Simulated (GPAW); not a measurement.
# A resonance of the Cu K edge of CuSe2 (Pnnm) against bond length

The cell was scaled uniformly, with the atoms at fixed fractional places, and the Cu K spectrum of atom 5 (6 Se at 2.56 Å (octahedral, site symmetry 2/m) at V × 1) was computed each time (GPAW, LDA, excited-electron core hole (neutral cell), 12-atom cell with 6.3 Å between holes, 3×3×3 k points, dipole transitions, Gaussian full width 1.55 eV up to 4 eV, rising linearly to 3.5 eV at 25 eV). One of the maxima over 12 eV that can be followed through the series is drawn at random; its energy counts from each run's own zero, the lowest empty level, and is refined by a parabola through three grid points.

| volume | nearest distance R (Å) | maximum (eV) |
| --- | --- | --- |
| V × 0.94 | 2.504 | 27.51 |
| V × 1 | 2.556 | 26.57 |
| V × 1.03 | 2.582 | ? |
| V × 1.09 | 2.631 | 24.99 |

Q: A scattering resonance should follow E = a + b/R². Fit this to the given rows and predict the maximum at V × 1.03.

With x = 1/R²: 0.15949, 0.15307 and 0.14446 Å⁻², mean 0.15234; the mean of E is 26.357 eV. Σ(x − x̄)(E − Ē) = 0.01917 and Σ(x − x̄)² = 0.0001137, so b = 168.5 eV Å² and a = 26.357 − 168.5 × 0.15234 = 0.68 eV. The line passes the given rows within 0.09 eV. At R = 2.582 Å, x = 0.15000 and E = 25.96 eV. The run gives 26.09 eV: the interpolation misses by -0.13 eV, against a total move of 2.52 eV over the series. The offset a shouldn't be read as the rule's energy origin: the zero itself moves with volume. Over so small a range of R any smooth trend fits this form. The script folds with a Gaussian, whereas the core hole's own line is a Lorentzian, so the onset is too steep and the first peak too high. The unit cell's mesh shows no gap over 0.35 eV. That is right for a metallic compound; for a small-gap or correlated insulator it would be the fault of the functional or of the assumed magnetic order, and the hole would be screened too well.

Wall times in the study that this comes from, which may hold more runs than are used here (GPAW, LDA, CuSe2, cutoff 430 eV), all on 2 MPI ranks of Arm Neoverse V1, shared host:

| run | atoms | k-mesh | spectrum's k-mesh | empty bands | core hole | wall time |
| --- | --- | --- | --- | --- | --- | --- |
| SCF | 6 | 5×4×7 | – | – | – | 36 s |
| core-level spectrum | 12 | 3×3×3 | 3×3×3 | 141 | XCH | 3.8 min |
| core-level spectrum | 12 | 3×3×3 | 3×3×3 | 133 | XCH | 3.5 min |
| core-level spectrum | 12 | 3×3×3 | 3×3×3 | 145 | XCH | 3.9 min |
| core-level spectrum | 12 | 3×3×3 | 3×3×3 | 154 | XCH | 4.1 min |

[Hosts, paths, dates, database ids (printed as entryN), source tags and the programs' standing remarks are cut or masked in the printed files.]

[Lists of maxima count a maximum above −3 eV only where it reaches 4 % of the highest in the window and stands out from its surroundings by 2 % of it (1.5 % where it reaches 55 %); shoulders and weaker maxima are passed over, and of the rest the first, up to two pre-edge ones and the few strongest are named.]
